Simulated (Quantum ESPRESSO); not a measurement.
# SiC (Moissanite 3C): phonons by level of theory, part 4 of 4

Aim: how far do the phonons of SiC (Moissanite 3C) hang on the functional and the potentials?

Quantum ESPRESSO 7.5; DFT LDA, scalar-relativistic, plane waves, PseudoDojo norm-conserving pseudopotentials.

So far, mean static dielectric tensor (ions relaxed, fixed cell): step 6 (modes with the sum rule) 10.3; step 11 (PBE PseudoDojo norm-conserving, cell volume +3.8 %) 10.3.

## Step 15: Self-consistent run for the response, PBEsol, PseudoDojo NC

Level of this step: DFT PBEsol, scalar-relativistic, plane waves, PseudoDojo norm-conserving pseudopotentials (Quantum ESPRESSO).

Contents of scf.in:

```
&control
   calculation = 'scf'
   prefix = 'x'
   outdir = './tmp'
   pseudo_dir = './pseudo'
   tprnfor = .true.
   tstress = .true.
/
&system
   ibrav = 0
   nat = 2
   ntyp = 2
   ecutwfc = 82.0
   occupations = 'fixed'
   nbnd = 6
/
&electrons
   conv_thr = 1.0d-12
   mixing_beta = 0.7
   electron_maxstep = 100
/
ATOMIC_SPECIES
 Si     28.0850  Si.upf
 C      12.0110  C.upf
CELL_PARAMETERS angstrom
     0.000000000    2.178703939    2.178703939
     2.178703939    0.000000000    2.178703939
     2.178703939    2.178703939    0.000000000
ATOMIC_POSITIONS crystal
 Si     0.000000000   0.000000000   0.000000000
 C      0.250000000   0.250000000   0.250000000
K_POINTS automatic
 10 10 10 0 0 0
```

On the command line:

```
$ OMP_NUM_THREADS=1 mpirun -n 4 pw.x -nk 4 -in scf.in > scf.out
```

What it wrote:

```text
[banners, grids, parts of the stress and lines that vanish by symmetry left out]
[banner, memory and clock lines left out]
Program PWSCF v.7.5

[...]
kinetic-energy cutoff     =      82.0000  Ry
     charge density cutoff     =     328.0000  Ry
     scf convergence threshold =      1.0E-12
[...]
Exchange-correlation= PBESOL
                           (   1   4  10   8   0   0   0)
[...]
24 Sym. Ops. (no inversion) found
[...]
number of k points=    47
[...]
End of self-consistent calculation
[...]
highest occupied, lowest unoccupied level (ev):     9.4437   10.6837
!    total energy              =     -20.51235497 Ry
[...]
convergence has been achieved in  18 iterations
[...]
atom    1 type  1   force =    -0.00000000    0.00000000   -0.00000000
     atom    2 type  2   force =     0.00000000   -0.00000000    0.00000000
     Total force =     0.000000     Total SCF correction =     0.000000
[...]
total   stress  (Ry/bohr**3)                   (kbar)     P=       -0.65
[...]
XML data file, charge density, pseudopotentials, collected wavefunctions
```

Wall time 8.1 s (4 MPI ranks of Intel Xeon at 2.70GHz, shared host); 31 s of CPU time.

Numbers from this step:

- pressure: -0.065 GPa

## Step 16: Zone-centre response, PBEsol, PseudoDojo NC

It starts from a fresh copy of the ground state of step 15.

Contents of ph.in:

```
phonons
&inputph
   prefix = 'x'
   outdir = './tmp'
   fildyn = 'g.dyn'
   tr2_ph = 1.0d-18
   epsil = .true.
/
0.000000000000 0.000000000000 0.000000000000
```

On the command line:

```
$ OMP_NUM_THREADS=1 mpirun -n 4 ph.x -nk 4 -in ph.in > ph.out
```

What it wrote:

```text
[banners, grids, parts of the stress and lines that vanish by symmetry left out]
[banner, memory and clock lines left out]
Program PHONON v.7.5

[...]
Exchange-correlation= PBESOL
                           (   1   4  10   8   0   0   0)
[...]
kinetic-energy cut-off    =      82.0000  Ry
     charge density cut-off    =     328.0000  Ry
     convergence threshold     =      1.0E-18
[...]
Exchange-correlation= PBESOL
                           (   1   4  10   8   0   0   0)
[...]
q = (   0.0000000   0.0000000   0.0000000 )
     25 Sym.Ops. (with q -> -q+G )
     G cutoff =  281.6685  (  14067 G-vectors)     FFT grid: ( 36, 36, 36)
     number of k points=    47
[...]
Mode symmetry, T_d (-43m)  point group:
[...]
Dielectric constant
[...]
End of electric fields calculation
          Dielectric constant in cartesian axis
          (       7.057825848      -0.000000000      -0.000000000 )
[...]
Ey  (        0.00000        2.70142        0.00000 )
      Ez  (       -0.00000        0.00000        2.70142 )
           atom    2  C     Mean Z*:       -2.70929
      Ex  (       -2.70929        0.00000        0.00000 )
      Ey  (        0.00000       -2.70929        0.00000 )
      Ez  (        0.00000        0.00000       -2.70929 )
          Effective charges Sum: Mean:       -0.00787
[...]
Effective charges (d Force / dE) in cartesian axis with asr applied:
           atom    1  Si    Mean Z*:        2.70536
[...]
atom    2  C     Mean Z*:       -2.70536
[...]
q = (    0.000000000   0.000000000   0.000000000 )
[...]
freq (    1) =      -0.174748 [THz] =      -5.828964 [cm-1]
     freq (    2) =      -0.174748 [THz] =      -5.828964 [cm-1]
     freq (    3) =      -0.174748 [THz] =      -5.828964 [cm-1]
     freq (    4) =      23.644171 [THz] =     788.684636 [cm-1]
     freq (    5) =      23.644171 [THz] =     788.684636 [cm-1]
     freq (    6) =      23.644171 [THz] =     788.684636 [cm-1]
[...]
Mode symmetry, T_d (-43m)  point group:
     freq (   1-   3) =         -5.8  [cm-1]   --> T_2  G_15 P_4   I+R
     freq (   4-   6) =        788.7  [cm-1]   --> T_2  G_15 P_4   I+R
```

Elapsed: 47 s, on 4 MPI ranks.

Read from the output:

```
miss of the charge sum rule                                       : 0.007870 e
largest acoustic frequency at the zone centre before the sum rule : -5.83 cm⁻¹
highest optical zone-centre mode (no LO-TO term)                  : 788.7 cm⁻¹
lowest optical zone-centre mode                                   : 788.7 cm⁻¹
mean high-frequency dielectric constant                           : 7.058
largest Born charge in size (third of the trace)                  : 2.709 e
```

Born charge (rows field, columns displacement), before the sum rule (e), principal values of the symmetric part by kind of site:

| atom | atoms with these values | low | middle | high | mean |
| --- | --- | --- | --- | --- | --- |
| Si1 | 1 | 2.70 | 2.70 | 2.70 | 2.70 |
| C2 | 1 | -2.71 | -2.71 | -2.71 | -2.71 |

In full for C2:

```
-2.71  0.00  0.00
 0.00 -2.71  0.00
 0.00  0.00 -2.71
```

The acoustic modes at Γ come out as far as 5.8 cm⁻¹ from zero, where they should vanish, a small numerical error; the Born charges miss their sum rule by 0.0079 e, which is good.

## Step 17: Zone-centre analysis, PBEsol, PseudoDojo NC

Contents of dynmat.in:

```
&input
   fildyn = 'g.dyn'
   asr = 'simple'
   fileig = 'dynmat.eig'
   lperm = .true.
/
```

On the command line:

```
$ dynmat.x -in dynmat.in > dynmat.out
```

What it wrote:

```text
[banners, grids, parts of the stress and lines that vanish by symmetry left out]
[banner, memory and clock lines left out]
Program DYNMAT v.7.5

     Reading Dynamical Matrix from file g.dyn
     ...Force constants read
     ...epsilon and Z* read
     A direction for q was not specified:TO-LO splitting will be absent

     Polarizability (A^3 units)
     multiply by 0.331205 for Clausius-Mossotti correction
         9.970836   -0.000000   -0.000000
        -0.000000    9.970836    0.000000
[...]
IR activities are in (D/A)^2/amu units

# mode   [cm-1]    [THz]      IR
    1      0.00    0.0000    0.0000
    2      0.00    0.0000    0.0000
    3      0.00    0.0000    0.0000
    4    788.73   23.6455   20.0708
    5    788.73   23.6455   20.0708
    6    788.73   23.6455   20.0708

Electronic dielectric permittivity tensor (relative, adimensional)
[...]
... with zone-center polar mode contributions
[...]
0.000000   10.384699    0.000000
         0.000000    0.000000   10.384699
```

Wall time 0.89 s (1 thread).

Read from the output:

```yaml
mean_static_dielectric_constant: 10.38
```

Unit eigenvectors of the mass-weighted matrix after the sum rule; no LO-TO term. The modes at Γ (shares of kinetic energy by element, %):

```
mode  frequency (cm⁻¹)  symmetry  Si %  C %
   1               0.0  acoustic    70   30
   2               0.0  acoustic    70   30
   3               0.0  acoustic    70   30
   4             788.7        T2    30   70
   5             788.7        T2    30   70
   6             788.7        T2    30   70
```

With PBEsol and PseudoDojo NC the highest optical mode lies at 789 cm⁻¹, -1.2 % from the first level, in a cell 2.2 % larger.

## Step 18: A frozen mode, PBEsol, PseudoDojo NC

The atoms are moved along one mode, by 0.015 Å at most in any Cartesian component, and the restoring forces give its frequency without the response code: a check of the response kernel of this functional.

Contents of frozen.in:

```
&control
   calculation = 'scf'
   prefix = 'x'
   outdir = './tmp'
   pseudo_dir = './pseudo'
   tprnfor = .true.
/
&system
   ibrav = 0
   nat = 2
   ntyp = 2
   ecutwfc = 82.0
   occupations = 'fixed'
   nbnd = 6
/
&electrons
   conv_thr = 1.0d-11
   mixing_beta = 0.7
   electron_maxstep = 100
/
ATOMIC_SPECIES
 Si     28.0850  Si.upf
 C      12.0110  C.upf
CELL_PARAMETERS angstrom
     0.000000000    2.178703939    2.178703939
     2.178703939    0.000000000    2.178703939
     2.178703939    2.178703939    0.000000000
ATOMIC_POSITIONS crystal
 Si     0.001472202  -0.001472202  -0.001472202
 C      0.246557586   0.253442414   0.253442414
K_POINTS automatic
 10 10 10 0 0 0
```

On the command line:

```
$ OMP_NUM_THREADS=1 mpirun -n 4 pw.x -nk 4 -in frozen.in > frozen.out
```

What it wrote:

```text
[banners, grids, parts of the stress and lines that vanish by symmetry left out]
[banner, memory and clock lines left out]
Program PWSCF v.7.5

[...]
kinetic-energy cutoff     =      82.0000  Ry
     charge density cutoff     =     328.0000  Ry
     scf convergence threshold =      1.0E-11
[...]
Exchange-correlation= PBESOL
                           (   1   4  10   8   0   0   0)
[...]
4 Sym. Ops. (no inversion) found
[...]
number of k points=   171
[...]
c_bands:  1 eigenvalues not converged
[...]
End of self-consistent calculation
[...]
highest occupied, lowest unoccupied level (ev):     9.5433   10.6823
!    total energy              =     -20.51203070 Ry
[...]
convergence has been achieved in  12 iterations
[...]
atom    1 type  1   force =     0.01602117   -0.00000000    0.00000000
     atom    2 type  2   force =    -0.01602117    0.00000000   -0.00000000
     Total force =     0.022657     Total SCF correction =     0.000000

     XML data file, charge density, pseudopotentials, collected wavefunctions
```

Elapsed: 12 s, on 4 MPI ranks.

Numbers from this step:

| Quantity | Value |
| --- | --- |
| gap on the k-mesh | 1.139 eV |
| frequency from the forces | 788.5 cm⁻¹ |
| frequency from linear response | 788.7 cm⁻¹ |

The forces give 788.5 cm⁻¹ against 788.7 cm⁻¹ from linear response after the sum rule.

## Step 19: Modes along a direction of q (0 0 1)

Contents of dynmat.in:

```
&input
   fildyn = 'g.dyn'
   asr = 'simple'
   fileig = 'dynmat.eig'
   q(1) = 0.0
   q(2) = 0.0
   q(3) = 1.0
/
```

On the command line:

```
$ dynmat.x -in dynmat.in > dynmat.out
```

What it wrote:

```text
[banner, memory and clock lines left out]
Program DYNMAT v.7.5

     Reading Dynamical Matrix from file g.dyn
     ...Force constants read
     ...epsilon and Z* read

     Polarizability (A^3 units)
     multiply by 0.331205 for Clausius-Mossotti correction
         9.970836   -0.000000   -0.000000
        -0.000000    9.970836    0.000000
        -0.000000   -0.000000    9.970836

     IR activities are in (D/A)^2/amu units

# mode   [cm-1]    [THz]      IR
    1      0.00    0.0000    0.0000
    2      0.00    0.0000    0.0000
    3      0.00    0.0000    0.0000
    4    788.73   23.6455   20.0708
    5    788.73   23.6455   20.0708
    6    956.73   28.6821   20.0708
```

The job ended after 0.71 s (1 thread).

Read from the output:

```yaml
highest_mode_moved_by_the_lo_to_term: 956.7 cm⁻¹
```

Zone-centre frequencies as printed; negative means imaginary. Modes:

```csv
mode,frequency (cm⁻¹)
1,0
2,0
3,0
4,788.7
5,788.7
6,956.7
```

The field moves one mode, from 789 to 957 cm⁻¹; the others stay.

## Step 20: All levels side by side

Simple sum rule. Levels:

| functional | potentials | ecutwfc (Ry) | k mesh | volume (Å³/atom) | pressure (GPa) | gap (eV) | optical mode 1 (cm⁻¹) | optical mode 2 (cm⁻¹) | optical mode 3 (cm⁻¹) | mean ε∞ | CPU time (s) |
| --- | --- | --- | --- | --- | --- | --- | --- | --- | --- | --- | --- |
| LDA | PseudoDojo norm-conserving | 82 | 10x10x10 | 10.12 | -0.07 | 1.31 | 798.1 | 798.1 | 798.1 | 6.908 | 274 |
| PBE | PseudoDojo norm-conserving | 82 | 10x10x10 | 10.5 | -0.07 | 1.376 | 777 | 777 | 777 | 6.992 | 252.2 |
| PBEsol | PseudoDojo norm-conserving | 82 | 10x10x10 | 10.34 | -0.07 | 1.24 | 788.7 | 788.7 | 788.7 | 7.058 | 216.6 |

## Step 21: Results

* space group after relaxation: F-43m
* volume per atom: 10.1 Å³
* gap on the k-mesh: 1.31 eV
* highest optical zone-centre mode (no LO-TO term): 798.1 cm⁻¹
* highest mode moved by the LO-TO term: 973.4 cm⁻¹
* mean high-frequency dielectric constant: 6.91
* largest Born charge in size (third of the trace): 2.73 e
* mean static dielectric constant: 10.3
* imaginary optical modes at the zone centre, first level (no q mesh in this session): none
* highest listed optical mode, LDA with PseudoDojo NC: 798.1 cm⁻¹
* highest listed optical mode, PBE with PseudoDojo NC: 777.0 cm⁻¹
* highest listed optical mode, PBEsol with PseudoDojo NC: 788.7 cm⁻¹

What this shows: Counted from their means, the levels span 3.7 % in volume and 2.7 % in the highest listed mode. Levels with a larger cell give a softer mode. At the LDA level the optical modes of SiC (Moissanite 3C) at the zone centre (no LO-TO term) lie at 798 cm⁻¹. Along the directions run, the highest mode that the macroscopic field moves lies at 973 cm⁻¹. Lattice motion raises the mean dielectric constant from 6.908 to 10.27. The Lyddane-Sachs-Teller relation holds: (ωLO/ωTO)² is 1.49 and ε₀/ε∞ is 1.49. These are harmonic frequencies at zero temperature: anharmonic shifts and linewidths and thermal expansion are left out.

Calculation against experiment:

| quantity | measured | LDA PseudoDojo norm-conserving, Quantum ESPRESSO | PBE PseudoDojo norm-conserving, Quantum ESPRESSO | PBEsol PseudoDojo norm-conserving, Quantum ESPRESSO |
| --- | --- | --- | --- | --- |
| lattice constant a (Å) | 4.357 | 4.326 (-0.7 %) | 4.380 (+0.5 %) | 4.357 (+0.0 %) |
| ε∞ (mean of the tensor) | 6.49 | 6.91 (+6.4 %) | 6.99 (+7.7 %) | 7.06 (+8.7 %) |
| infrared mode, TO at Gamma (cm⁻¹) | 797.5 | 798 (+0.1 %) | 777 (-2.6 %) | 789 (-1.1 %) |

Measured values from arxiv:1210.3244 (2012), arxiv:astro-ph/9903031 (1999) and arxiv:0803.1210 (2008).

**Verdict.** The lattice constant a is off by -0.7 % at LDA PseudoDojo norm-conserving, Quantum ESPRESSO: fair agreement. Of the levels listed, nearest comes PBEsol PseudoDojo norm-conserving, Quantum ESPRESSO (+0.0 %). The ε∞ is off by +6.4 % at LDA PseudoDojo norm-conserving, Quantum ESPRESSO: good agreement. The infrared mode is off by +0.1 % at LDA PseudoDojo norm-conserving, Quantum ESPRESSO: good agreement. The grades are ours: good and fair within 0.7 and 1.5 % for the lattice constant a, 7 and 18 % for the ε∞ and 3 and 7 % for the infrared mode. For lattice constants and infrared mode the calculation has a static lattice, without zero-point motion or thermal expansion (measured at up to 292 K).

[Host names and launcher messages were left out of these logs when they were recorded.]

[Logs are printed without paths, hosts, clocks, repeated set-up lines and the standing remarks that a program may print on its own settings, such as how far it seeks lower states.]

[Hosts, paths, dates, database ids (printed as entryN), source tags and the programs' standing remarks are cut or masked in the printed files.]
